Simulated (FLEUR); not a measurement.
**Magnetic state of TbSF from several starts**

Aim: find out whether TbSF carries moments, and which collinear order costs least.

Program: FLEUR MaX-R8.1. Level of theory: PBE with U = 6 eV on Tb f; all-electron FLAPW, Dirac cores, scalar-relativistic bands. Results are calculated unless marked as measured.

Most raw output is cut from this account.

**1. Starting point**

It takes space group P4/nmm (No. 129, tetragonal). Conventional cell: a = 3.810 Å, b = 3.810 Å, c = 6.839 Å, α = 90.00°, β = 90.00°, γ = 90.00°. Nearest to Tb lie 4 F at 2.47 Å and 5 S at 2.83 to 2.85 Å. S has 5 Tb at 2.83 to 2.85 Å nearest. Nearest to F lie 4 Tb at 2.47 Å. Farther neighbours and most contacts between anions are not listed.

As a file:

```
Tb S F
1.0
     3.81020    0.00000    0.00000
     0.00000    3.81020    0.00000
     0.00000    0.00000    6.83860
Tb S F
2 2 2
Direct
  0.50000 0.00000 0.22887
  0.00000 0.50000 0.77113
  0.50000 0.00000 0.64610
  0.00000 0.50000 0.35390
  0.00000 0.00000 0.00000
  0.50000 0.50000 0.00000
```

**2. Start 1: ferro ++**

The parallel start comes first: it shows whether parallel moments hold. A Hubbard U acts on the open shell, since semilocal functionals spread its electrons too much.

The file n_mmp_mat seeds the f occupations with whole cubic orbitals by Hund's first rule, so that the U acts from the first pass. inpgen writes inp.xml from crystal.txt; cutoffs, mixing, functional, smearing and local orbitals are then set in the file. The k list default-1 (kpts.xml, not shown) is a Γ-centred 6×6×6 mesh; where the ranks do not divide the number of points, some are split in two of half the weight.

inp.xml reads:

```
<?xml version="1.0" encoding="UTF-8" standalone="no"?>
<fleurInput fleurInputVersion="0.39">
   <comment>
      TbSF
   </comment>
   <calculationSetup>
      <cutoffs Kmax="3.66" Gmax="11.0" GmaxXC="11.0" numbands="0"/>
      <scfLoop itmax="130" minDistance="0.0001" maxIterBroyd="15" imix="Anderson" alpha="0.05" precondParam="0.0" spinf="2.0" sdNocoIR="T"/>
      <coreElectrons ctail="T" frcor="F" kcrel="0" coretail_lmax="0"/>
      <xcFunctional name="pbe" relativisticCorrections="F"/>
      <magnetism jspins="2"/>
      <soc l_soc="F" theta="0.0" phi="0.0" spav="F"/>
      <expertModes spex="0" secvar="F"/>
      <geometryOptimization l_f="F" forcealpha="1.0" forcemix="BFGS" epsdisp="0.00001" epsforce="0.00001"/>
      <ldaU l_linMix="F" mixParam="0.05" spinf="1.0"/>
   </calculationSetup>
   <cell>
      <bzIntegration valenceElectrons="64.0" mode="hist" fermiSmearingEnergy="0.00293995">
         <kPointListSelection listName="default-1"/>
         <xi:include xmlns:xi="http://www.w3.org/2001/XInclude" href="kpts.xml"> </xi:include>
      </bzIntegration>
      <xi:include xmlns:xi="http://www.w3.org/2001/XInclude" href="sym.xml"> </xi:include>
      <bulkLattice scale="1.0">
         <bravaisMatrix>
            <row-1>    7.2002344799509199     0.0000000000000000     0.0000000000000000</row-1>
            <row-2>    0.0000000000000000     7.2002344799509199     0.0000000000000000</row-2>
            <row-3>    0.0000000000000000     0.0000000000000000    12.9230810756895576</row-3>
         </bravaisMatrix>
      </bulkLattice>
   </cell>
   <atomSpecies>
      <species name="Terbium (T6.002" element="Tb" atomicNumber="65">
         <mtSphere radius="2.8" gridPoints="925" logIncrement="0.014"/>
         <atomicCutoffs lmax="10" lnonsphr="8"/>
         <electronConfig flipSpins="F">
            <coreConfig>(1s1/2) (2s1/2) (2p1/2) (2p3/2) (3s1/2) (3p1/2) (3p3/2) (4s1/2) (3d3/2) (3d5/2) (4p1/2) (4p3/2) (4d3/2) (4d5/2)</coreConfig>
            <valenceConfig>(5s1/2) (5p1/2) (5p3/2) (6s1/2) (4f5/2) (4f7/2)</valenceConfig>
            <stateOccupation state="(4f5/2)" spinUp="3.0" spinDown="0.8571428571429"/>
            <stateOccupation state="(4f7/2)" spinUp="4.0" spinDown="1.1428571428571"/>
         </electronConfig>
         <energyParameters s="6" p="6" d="5" f="4"/>
         <ldaU l="3" U="6.0" J="0.0" l_amf="F"/>
         <lo type="SCLO" l="0" n="5" eDeriv="0"/>
         <lo type="SCLO" l="1" n="5" eDeriv="0"/>
      </species>
      <species name="Sulfur (S)" element="S" atomicNumber="16">
         <mtSphere radius="2.41" gridPoints="797" logIncrement="0.015"/>
         <atomicCutoffs lmax="10" lnonsphr="8"/>
         <electronConfig flipSpins="F">
            <coreConfig>(1s1/2) (2s1/2) (2p1/2) (2p3/2)</coreConfig>
            <valenceConfig>(3s1/2) (3p1/2) (3p3/2)</valenceConfig>
            <stateOccupation state="(3p1/2)" spinUp="0.666667" spinDown="0.666667"/>
            <stateOccupation state="(3p3/2)" spinUp="1.333333" spinDown="1.333333"/>
         </electronConfig>
         <energyParameters s="3" p="3" d="3" f="4"/>
      </species>
      <species name="Fluorine (F)" element="F" atomicNumber="9">
         <mtSphere radius="1.64" gridPoints="543" logIncrement="0.02"/>
         <atomicCutoffs lmax="6" lnonsphr="4"/>
         <electronConfig flipSpins="F">
            <coreConfig>(1s1/2)</coreConfig>
            <valenceConfig>(2s1/2) (2p1/2) (2p3/2)</valenceConfig>
            <stateOccupation state="(2p1/2)" spinUp="0.833333" spinDown="0.833333"/>
            <stateOccupation state="(2p3/2)" spinUp="1.666667" spinDown="1.666667"/>
         </electronConfig>
         <energyParameters s="2" p="2" d="3" f="4"/>
      </species>
   </atomSpecies>
   <atomGroups>
      <atomGroup species="Terbium (T6.002">
         <relPos label="                   1">1.000/4.000 -1.000/4.000 .2288700000</relPos>
         <relPos label="                   2">-1.000/4.000 1.000/4.000 -.2288700000</relPos>
         <force calculate="T" relaxXYZ="TTT"/>
      </atomGroup>
      <atomGroup species="Sulfur (S)">
         <relPos label="                   3">1.000/4.000 -1.000/4.000 -.3539000000</relPos>
         <relPos label="                   4">-1.000/4.000 1.000/4.000 .3539000000</relPos>
         <force calculate="T" relaxXYZ="TTT"/>
      </atomGroup>
      <atomGroup species="Fluorine (F)">
         <relPos label="                   5">-1.000/4.000 -1.000/4.000 .0000000000</relPos>
         <relPos label="                   6">1.000/4.000 1.000/4.000 .0000000000</relPos>
         <force calculate="T" relaxXYZ="TTT"/>
      </atomGroup>
   </atomGroups>
   <output dos="F" band="F" slice="F">
      <bandDOS minEnergy="-.5*Htr" maxEnergy="0.5*Htr" sigma="0.015" storeEVData="T"/>
      <plotting iplot="0" polar="F">
         <plot TwoD="T" vec1="  1.0  0.0  0.0" vec2="  0.0  1.0  0.0" vec3="  0.0  0.0  1.0" zero="  0.0  0.0  0.0" file="plot"/>
      </plotting>
      <moessbauerParams electricFieldGradient="F" isomerShift="F" coreHyperfine="F" valenceHyperfine="F"/>
   </output>
</fleurInput>
```

crystal.txt reads:

```
TbSF
&input film=F cartesian=F /
3.81020000000  0.00000000000  0.00000000000
0.00000000000  3.81020000000  0.00000000000
0.00000000000  0.00000000000  6.83860000000
1.8897261246
1.0 1.0 1.0

6
65 0.50000000000  0.00000000000  0.22887000000 : 6.002
65 0.00000000000  0.50000000000  0.77113000000 : 6.002
16 0.50000000000  0.00000000000  0.64610000000
16 0.00000000000  0.50000000000  0.35390000000
9 0.00000000000  0.00000000000  0.00000000000
9 0.50000000000  0.50000000000  0.00000000000

&kpt div1=6 div2=6 div3=6 gamma=T /
```

Started as:

```
$ OMP_NUM_THREADS=1 inpgen -f crystal.txt > inpgen.log  # inp.xml is then edited as shown
$ OMP_NUM_THREADS=1 mpirun -n 4 fleur_MPI > fleur.log
```

Run time: 68 s. Hardware: 4 MPI ranks of Arm Neoverse V2, shared host; peak memory 0.33 GiB; 4.5 min of CPU time.

Spin moment in the muffin-tin sphere by atom:

```csv
atom,spin moment in the muffin-tin sphere (μB)
Tb1,6.02
Tb2,6.02
S3,-0.04
S4,-0.04
F5,-0.01
F6,-0.01
```

Numbers from this step:

```
free energy                                                       : -664960.0280 eV
program's band gap on this mesh (in a metal only a level spacing) : 1.090 eV
magnetization                                                     : 12 μB
final state                                                       : ferromagnetic
```

After 22 cycles the largest moment stands at 6.02 μB.

**3. Order 2, typed as antiferro +-**

Another pattern of signs weighs the neighbour shells otherwise.

inp.xml, as its differences from that of step 2:

```diff
@@ -45,2 +45,16 @@
       </species>
+      <species name="Terbium (T-6.002" element="Tb" atomicNumber="65">
+         <mtSphere radius="2.8" gridPoints="925" logIncrement="0.014"/>
+         <atomicCutoffs lmax="10" lnonsphr="8"/>
+         <electronConfig flipSpins="F">
+            <coreConfig>(1s1/2) (2s1/2) (2p1/2) (2p3/2) (3s1/2) (3p1/2) (3p3/2) (4s1/2) (3d3/2) (3d5/2) (4p1/2) (4p3/2) (4d3/2) (4d5/2)</coreConfig>
+            <valenceConfig>(5s1/2) (5p1/2) (5p3/2) (6s1/2) (4f5/2) (4f7/2)</valenceConfig>
+            <stateOccupation state="(4f5/2)" spinUp="0.8571428571429" spinDown="3.0"/>
+            <stateOccupation state="(4f7/2)" spinUp="1.1428571428571" spinDown="4.0"/>
+         </electronConfig>
+         <energyParameters s="6" p="6" d="5" f="4"/>
+         <ldaU l="3" U="6.0" J="0.0" l_amf="F"/>
+         <lo type="SCLO" l="0" n="5" eDeriv="0"/>
+         <lo type="SCLO" l="1" n="5" eDeriv="0"/>
+      </species>
       <species name="Sulfur (S)" element="S" atomicNumber="16">
@@ -70,4 +84,7 @@
       <atomGroup species="Terbium (T6.002">
-         <relPos label="                   1">1.000/4.000 -1.000/4.000 .2288700000</relPos>
-         <relPos label="                   2">-1.000/4.000 1.000/4.000 -.2288700000</relPos>
+         <relPos label="                   1">1.000/2.000 .0000000000 .2288700000</relPos>
+         <force calculate="T" relaxXYZ="TTT"/>
+      </atomGroup>
+      <atomGroup species="Terbium (T-6.002">
+         <relPos label="                   2">.0000000000 1.000/2.000 -.2288700000</relPos>
          <force calculate="T" relaxXYZ="TTT"/>
@@ -75,4 +92,7 @@
       <atomGroup species="Sulfur (S)">
-         <relPos label="                   3">1.000/4.000 -1.000/4.000 -.3539000000</relPos>
-         <relPos label="                   4">-1.000/4.000 1.000/4.000 .3539000000</relPos>
+         <relPos label="                   3">1.000/2.000 .0000000000 -.3539000000</relPos>
+         <force calculate="T" relaxXYZ="TTT"/>
+      </atomGroup>
+      <atomGroup species="Sulfur (S)">
+         <relPos label="                   4">.0000000000 1.000/2.000 .3539000000</relPos>
          <force calculate="T" relaxXYZ="TTT"/>
@@ -80,4 +100,4 @@
       <atomGroup species="Fluorine (F)">
-         <relPos label="                   5">-1.000/4.000 -1.000/4.000 .0000000000</relPos>
-         <relPos label="                   6">1.000/4.000 1.000/4.000 .0000000000</relPos>
+         <relPos label="                   5">.0000000000 .0000000000 .0000000000</relPos>
+         <relPos label="                   6">1.000/2.000 1.000/2.000 .0000000000</relPos>
          <force calculate="T" relaxXYZ="TTT"/>
```

crystal.txt, as its differences from that of step 2:

```diff
@@ -10,3 +10,3 @@
 65 0.50000000000  0.00000000000  0.22887000000 : 6.002
-65 0.00000000000  0.50000000000  0.77113000000 : 6.002
+65 0.00000000000  0.50000000000  0.77113000000 : -6.002
 16 0.50000000000  0.00000000000  0.64610000000
```

Elapsed: 2.1 min, on 4 MPI ranks; peak memory 0.46 GiB; 8.6 min of CPU time.

Spin moment in the muffin-tin sphere by atom:

```csv
atom,spin moment in the muffin-tin sphere (μB)
Tb1,6.02
Tb2,-6.02
S3,0.02
S4,-0.02
F5,0.00
F6,0.00
```

This step gave:

| Property | Result |
| --- | --- |
| free energy | -664960.0276 eV |
| program's band gap on this mesh (in a metal only a level spacing) | 1.318 eV |
| magnetization | 0 μB |
| final state | antiferromagnetic |

It lies 0.170 meV a seeded atom over the first start, and its largest moment is 6.02 μB against 6.02 μB.

**4. Energies of the orders**

Free energies are divided by the number of seeded atoms.

Orders:

```csv
start,final state,typed order kept,energy over the lowest (meV a seeded atom),largest sphere moment (μB),net moment (μB a primitive cell),mesh matched,CPU time (s)
ferro ++,ferromagnetic,yes,0,6.021,12,yes,272.4
antiferro +-,antiferromagnetic,yes,0.1703,6.022,0,yes,515.4
```

**5. Spin–orbit coupling, moments along [001]**

Spin–orbit coupling ties the spins to the lattice and lets orbital moments form.

A new self-consistent run of the start ferro ++, with the moments along z. Here n_mmp_mat seeds f states of whole m by Hund's three rules.

inp.xml, as its differences from that of step 2:

```diff
@@ -6,3 +6,3 @@
    <calculationSetup>
-      <cutoffs Kmax="3.66" Gmax="11.0" GmaxXC="11.0" numbands="0"/>
+      <cutoffs Kmax="3.66" Gmax="11.0" GmaxXC="11.0" numbands="184"/>
       <scfLoop itmax="130" minDistance="0.0001" maxIterBroyd="15" imix="Anderson" alpha="0.05" precondParam="0.0" spinf="2.0" sdNocoIR="T"/>
@@ -11,3 +11,3 @@
       <magnetism jspins="2"/>
-      <soc l_soc="F" theta="0.0" phi="0.0" spav="F"/>
+      <soc l_soc="T" theta="0.0" phi="0.0" spav="F"/>
       <expertModes spex="0" secvar="F"/>
```

crystal.txt, as its differences from that of step 2:

```diff
@@ -16,2 +16,3 @@
 
+&soc 0.0000000 0.0000000 /
 &kpt div1=6 div2=6 div3=6 gamma=T /
```

The job ended after 7.3 min (4 MPI ranks; peak memory 0.74 GiB; 29 min of CPU time).

Spin moment in the muffin-tin sphere by atom:

| atom | spin moment in the muffin-tin sphere (μB) |
| --- | --- |
| Tb1 | 6.00 |
| Tb2 | 6.00 |
| S3 | -0.03 |
| S4 | -0.03 |
| F5 | -0.01 |
| F6 | -0.01 |

Read from the output:

```
free energy                                                       : -664960.0637 eV
program's band gap on this mesh (in a metal only a level spacing) : 1.064 eV
magnetization                                                     : 11.98 μB
final state                                                       : ferromagnetic
orbital moment along the spin                                     : 2.963 μB
```

Orbital moment in the sphere, along the spin axis by atom:

| atom | orbital moment in the sphere, along the spin axis (μB) |
| --- | --- |
| Tb1 | 2.96 |
| Tb2 | 2.96 |
| S3 | 0.00 |
| S4 | 0.00 |
| F5 | 0.00 |
| F6 | 0.00 |

**6. Outcome**

```json
{"lowest state found": "ferromagnetic (typed ferro ++)", "largest site spin moment": "6.02 μB", "next finished state": "antiferromagnetic, 0.170 meV a seeded atom higher", "orbital moment on the atom of largest spin, along its spin (spin–orbit run)": "2.96 μB", "spin plus orbital moment": "Tb 8.97 μB"}
```

**Reading.** The lowest state found is ferromagnetic, reached from the start ferro ++, with moments up to 6.02 μB. The two lowest states lie so close that the mesh, the functional or spin–orbit coupling could swap them. The orbital moment is parallel to the spin, as Hund's third rule has it for a shell over half filled. The f shell was seeded by Hund's rules, so the run need not end in the lowest state; crystal-field states that mix several m can carry less. Only 2 starts were tried; other patterns of signs, canted and longer-period orders were not. Open f shells have many stationary orbital fillings, so the state need not be the lowest, and spin-only moments miss the orbital part.

[Logs and program files are shortened in this print: banners, set-up blocks, solver, clock and traceback lines can be left out without a mark of their own.]

[Logs are printed without paths, hosts, clocks, repeated set-up lines and the standing remarks that a program may print on its own settings, such as how far it seeks lower states.]

[Hosts, paths, dates, database ids (printed as entryN), source tags and the programs' standing remarks are cut or masked in the printed files.]

[Where a cell is said to come from a database of computed structures, the database is the Materials Project.]
